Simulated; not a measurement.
## GaN (F-43m): H_i (antibonding, by N), q = −1

One charge state (−1) of a hydrogen interstitial in GaN (F-43m), run in a cell of 54 host atoms with 1 H put in.

Main program and level: unnamed code; plane-wave PAW DFT, r2SCAN and HSE06; relaxation and single points of a defect supercell at fixed charge in a uniform background.

Report form: the programs' logs are mostly left out.

## 1. The structure

The cell holds 55 atoms: 27 Ga, 27 N and 1 H. Its edges and angles: a = 9.542 Å, b = 9.542 Å, c = 9.542 Å, α = 60.0°, β = 60.0°, γ = 60.0°. It derives from GaN (space group F-43m). Nearest the centre at fractional (0.461, 0.284, 0.461): H55 at 0.00 Å, N28 at 1.03 Å, Ga29 at 1.88 Å, Ga45 at 1.88 Å, Ga27 at 1.88 Å, N22 at 2.41 Å, N24 at 2.41 Å, N40 at 2.41 Å. The cell carries charge −1.

Structure file:

```xyz
55
Lattice="0.0000 6.7473 6.7473 6.7473 0.0000 6.7473 6.7473 6.7473 0.0000" Properties=species:S:1:pos:R:3 pbc="T T T"
Ga    0.0000    0.0000    0.0000
N     1.1245    1.1245    1.1245
Ga    2.2491    2.2491    0.0000
N     3.3736    3.3736    1.1245
Ga    4.4982    4.4982    0.0000
N     5.6227    5.6227    1.1245
Ga    2.2491    0.0000    2.2491
N     3.3736    1.1245    3.3736
Ga    4.4981    2.2491    2.2491
N     5.6228    3.3736    3.3736
Ga    6.7473    4.4982    2.2491
N     7.8719    5.6227    3.3736
Ga    4.4982    0.0000    4.4982
N     5.6227    1.1245    5.6227
Ga    6.7473    2.2491    4.4982
N     7.8719    3.3736    5.6227
Ga    8.9964    4.4982    4.4982
N    10.1209    5.6227    5.6227
Ga    0.0000    2.2491    2.2491
N     1.1245    3.3736    3.3736
Ga    2.2491    4.4981    2.2491
N     3.3736    5.6228    3.3736
Ga    4.4982    6.7473    2.2491
N     5.6227    7.8719    3.3736
Ga    2.2491    2.2491    4.4981
N     3.3736    3.3736    5.6228
Ga    4.4981    4.4981    4.4981
N     5.6228    5.6228    5.6228
Ga    6.7473    6.7473    4.4981
N     7.8719    7.8719    5.6228
Ga    4.4982    2.2491    6.7473
N     5.6227    3.3736    7.8719
Ga    6.7473    4.4981    6.7473
N     7.8719    5.6228    7.8719
Ga    8.9964    6.7473    6.7473
N    10.1209    7.8719    7.8719
Ga    0.0000    4.4982    4.4982
N     1.1245    5.6227    5.6227
Ga    2.2491    6.7473    4.4982
N     3.3736    7.8719    5.6227
Ga    4.4982    8.9964    4.4982
N     5.6227   10.1209    5.6227
Ga    2.2491    4.4982    6.7473
N     3.3736    5.6227    7.8719
Ga    4.4981    6.7473    6.7473
N     5.6228    7.8719    7.8719
Ga    6.7473    8.9964    6.7473
N     7.8719   10.1209    7.8719
Ga    4.4982    4.4982    8.9964
N     5.6227    5.6227   10.1209
Ga    6.7473    6.7473    8.9964
N     7.8719    7.8719   10.1209
Ga    8.9964    8.9964    8.9964
N    10.1209   10.1209   10.1209
H     5.0281    6.2175    5.0281
```

The host's dielectric constants go in as inputs: 6.00 for the electrons alone, 10.56 with the ions, computed on the host (DFPT, PBEsol).

The cell's shortest repeat is 9.5 Å.

## 2. Geometry, r2SCAN

Each atom starts 0.05 Å or so off its site in a random direction: a symmetric start keeps its symmetry, and would miss off-centre moves and Jahn–Teller distortions. Forces are taken on a 2×2×2 shifted mesh. The cell holds 1 electron more than the neutral one, with a uniform background that keeps it neutral on the whole.

qm1.relax/input.yaml reads:

```yaml
crystal:
  lattice:
    - [0.0, 2.24909695, 2.24909695]
    - [2.24909695, 0.0, 2.24909695]
    - [2.24909695, 2.24909695, 0.0]
  atoms:
    - { symbol: Ga, position: [0.0, 0.0, 0.0] }
    - { symbol: "N", position: [0.25, 0.25, 0.25] }
  supercell: [3, 3, 3]
  defects:
    - { interstitial: { symbol: H, position: [0.460735, 0.284462, 0.460735] } }
total_charge: -1
basis:
  ecutwfc: 500
  xc_grid: 2
hamiltonian:
  xc: r2scan
  pseudopotentials: { kind: paw, paw: { folder: soft_1 } }
kpoints:
  mp_grid: { grid: [2, 2, 2], shift: [0.5, 0.5, 0.5] }
scf:
  occupations: { method: fixed }
  max_iter: 80
output:
  forces: true
  charged_corrections:
    epsilon: 6.0
    static_epsilon: 10.56
    defect_position: [0.460735, 0.284462, 0.460735]
relax:
  f_tol: 0.02
  max_steps: 60
  random_displacement: { amplitude: 0.05, seed: 86 }
checkpoint:
  write: "../qm1.relax.run"
  compress: false
  write_wavefunctions: true
  write_every: 100000
```

The run is started by

```bash
$ dft run input.yaml --threads 32 --pin off --max-ram 84787MiB --backend cuda --events-out ev --progress --plain --runs-dir out --max-vram 78GiB
```

Elapsed: 16 s, on 1 × NVIDIA GB200 with 32 threads of Arm Neoverse V2, shared host; peak memory 2.2 GiB.

Step by step:

| step | energy less that of the first step (eV) | largest force component (eV/Å) |
| --- | --- | --- |
| 1 | 0.0000 | 3.5127 |
| 2 | -1.4707 | 1.5758 |
| 3 | -1.5874 | 3.7561 |
| 4 | -1.9524 | 0.2968 |
| 5 | -1.9764 | 0.1056 |
| 6 | -1.9920 | 0.3144 |
| 7 | -2.0688 | 1.1673 |
| 8 | -2.2325 | 1.4707 |
| 9 | -2.3981 | 0.6592 |
| 10 | -2.4426 | 0.1828 |
| 11 | -2.4552 | 0.0968 |
| 12 | -2.4574 | 0.0693 |
| 13 | -2.4583 | 0.0110 |
| 14 | -2.4583 | 0.0110 |

The atoms that moved most (Å, from the sites as typed, ahead of the random displacement, the mean shift of all atoms taken out):

| atom | dx | dy | dz | length |
| --- | --- | --- | --- | --- |
| N28 | -0.461 | 0.457 | -0.462 | 0.797 |
| H55 | -0.449 | 0.445 | -0.450 | 0.776 |
| N34 | 0.055 | -0.025 | 0.055 | 0.081 |
| N32 | 0.026 | -0.053 | 0.053 | 0.079 |
| N16 | 0.052 | -0.052 | 0.026 | 0.078 |
| Ga33 | -0.041 | 0.045 | -0.039 | 0.073 |
| Ga27 | -0.009 | -0.062 | -0.009 | 0.063 |
| Ga29 | 0.061 | 0.005 | -0.005 | 0.061 |

The largest force component ends at 0.0110 eV/Å, within the tolerance of 0.02 eV/Å. The energy fell by 2.46 eV, counted from the randomly displaced start.

Neighbours of H55 at the end:

| atom | distance (Å) |
| --- | --- |
| N28 | 1.010 |
| N22 | 2.047 |
| N24 | 2.052 |
| N40 | 2.054 |
| Ga27 | 2.230 |
| Ga29 | 2.233 |
| Ga45 | 2.234 |
| Ga23 | 2.337 |
| Ga39 | 2.339 |
| Ga41 | 2.343 |

## 3. Levels and charges at this geometry

This run also reports how far each state near the gap is spread.

qm1.semi/input.yaml reads:

```yaml
crystal:
  checkpoint: "../qm1.relax.run"
  host: checkpoint
total_charge: -1
basis:
  ecutwfc: 500
  xc_grid: 2
hamiltonian:
  xc: r2scan
  pseudopotentials: { kind: paw, paw: { folder: soft_1 } }
kpoints:
  mp_grid: { grid: [2, 2, 2], shift: [0.5, 0.5, 0.5] }
scf:
  occupations: { method: fixed }
  max_iter: 80
output:
  forces: true
  charged_corrections:
    epsilon: 6.0
    static_epsilon: 10.56
    defect_position: [0.460735, 0.284462, 0.460735]
  eigenvalues: true
  eigenstates: { localisation: true }
checkpoint:
  read: "../qm1.relax.run"
  write: "../qm1.semi.run"
  compress: false
  write_wavefunctions: false
  write_every: 100000
```

Elapsed: 2.5 s, on 1 × NVIDIA GB200 with 32 threads; peak memory 1.7 GiB.

From eigenstates.tsv, first k-point; energies on the run's zero. The participation number counts the atoms that a state is spread over, of 55; bands count from 0.

| spin | band | energy (eV) | occupation | participation | largest share on | share |
| --- | --- | --- | --- | --- | --- | --- |
| both | 238 | 8.813 | 2.00 | 25.1 | N24 | 0.09 |
| both | 239 | 8.979 | 2.00 | 32.1 | N40 | 0.06 |
| both | 240 | 8.993 | 2.00 | 22.2 | N22 | 0.14 |
| both | 241 | 9.313 | 2.00 | 35.2 | N54 | 0.04 |
| both | 242 | 9.420 | 2.00 | 30.0 | N32 | 0.06 |
| both | 243 | 11.855 | 2.00 | 14.6 | Ga33 | 0.22 |
| both | 244 | 12.709 | 0.00 | 24.8 | Ga33 | 0.16 |
| both | 245 | 13.832 | 0.00 | 43.9 | Ga27 | 0.06 |
| both | 246 | 14.003 | 0.00 | 42.7 | Ga33 | 0.06 |
| both | 247 | 14.137 | 0.00 | 51.0 | Ga1 | 0.03 |
| both | 248 | 14.182 | 0.00 | 47.4 | Ga5 | 0.03 |

Under r2SCAN at the first k-point of a 2×2×2 shifted mesh, the highest filled state is spread over 15 of 55 atoms, and the lowest empty one, 0.85 eV above it, is spread over 25 of 55 atoms.

## 4. Single point on the relaxed structure, HSE06

Exact exchange opens the gap and lessens the self-interaction that spreads bound carriers; this run is a single point, since a relaxation would cost many times more. This run also reports how far each state near the gap is spread.

qm1.hybm/input.yaml, as its differences from qm1.semi/input.yaml of step 3:

```diff
@@ -5,6 +5,6 @@
 basis:
-  ecutwfc: 500
+  ecutwfc: 420
   xc_grid: 2
 hamiltonian:
-  xc: r2scan
+  xc: hse06
   pseudopotentials: { kind: paw, paw: { folder: soft_1 } }
@@ -24,4 +24,3 @@
 checkpoint:
-  read: "../qm1.relax.run"
-  write: "../qm1.semi.run"
+  write: "../qm1.hybm.run"
   compress: false
```

It took 15 s on 1 × NVIDIA GB200 with 32 threads; peak memory 3.4 GiB; 87 s of CPU time.

Under HSE06 at a 2×2×2 shifted mesh the largest force component on this structure is 0.12 eV/Å, so it isn't at rest in these settings.

Under HSE06 at the first k-point of a 2×2×2 shifted mesh, the highest filled state is spread over 10 of 55 atoms, and the lowest empty one, 1.15 eV above it, is spread over 37 of 55 atoms.

From the caveats of place-levels on the HSE06 run of this state at a 2×2×2 shifted mesh, each cut to its opening words:

- charge −1: how wide its charge is, is not read beside other atoms or cores, and a band state would take no correction
- charge −1: a band-filling correction moves a carrier to the host's band edge, which changes its energy by -0.331 eV

## 5. Summary of results

```
charge                                                                 : −1
total moment                                                           : none, the run has no spin polarisation
energy gained in the first finished relaxation of this state as set up : 2.46 eV, from the start as set up
largest displacement from the places given at the start (r2SCAN)       : 0.80 Å
neighbours of H55 (r2SCAN)                                             : N 1.01, N 2.05, N 2.05, N 2.05, Ga 2.23, Ga 2.23, Ga 2.23 Å
highest filled state at the first k-point (r2SCAN, 2×2×2 shifted mesh) : spread over 15 of 55 atoms
lowest empty state at the first k-point (r2SCAN, 2×2×2 shifted mesh)   : 0.85 eV above it, spread over 25 of 55 atoms
highest filled state at the first k-point (HSE06, 2×2×2 shifted mesh)  : spread over 10 of 55 atoms
lowest empty state at the first k-point (HSE06, 2×2×2 shifted mesh)    : 1.15 eV above it, spread over 37 of 55 atoms
```

In words: At charge −1 the cell relaxes by 2.46 eV from its start (a figure that depends in part on that start) in its first finished relaxation; after the last one (r2SCAN) atoms stand up to 0.80 Å from the places given at the start; at the first k-point (r2SCAN, 2×2×2 shifted mesh) the highest filled state is spread over 15 of 55 atoms and the lowest empty one lies 0.85 eV above it. place-levels (HSE06) holds charge −1 at 0 μB, and puts (0/−1) at 4.32 eV (with band filling) above the valence top, with a gap of 3.00 eV. The energy fell by 2.458 eV from the randomly displaced start; against the sites as typed, N28 ends farthest off, by 0.80 Å, once the mean shift is taken out. H55 ends 0.77 Å from where it was put, so the defect's name tells the start alone. Under r2SCAN at a 2×2×2 shifted mesh, the place-levels run that reads this state adds a band-filling term of -0.97 eV, which it does where it finds carriers beyond a band edge of the host. Under HSE06 at a 2×2×2 shifted mesh, the place-levels run that reads this state adds a band-filling term of -0.33 eV, which it does where it finds carriers beyond a band edge of the host. Keep in mind (r2SCAN results): r2SCAN makes the gap too small and tends to spread out bound carriers.

[Logs are printed without paths, hosts, clocks, repeated set-up lines and the standing remarks that a program may print on its own settings, such as how far it seeks lower states.]

[Hosts, paths, dates, database ids (printed as entryN), source tags and the programs' standing remarks are cut or masked in the printed files.]

[A defect's name tells the site on which it was built; relaxed atoms can leave that site.]

[For some hosts the program warned that the k-mesh of the response run may be too coarse for force constants and the static dielectric constant; such warnings are not shown here.]
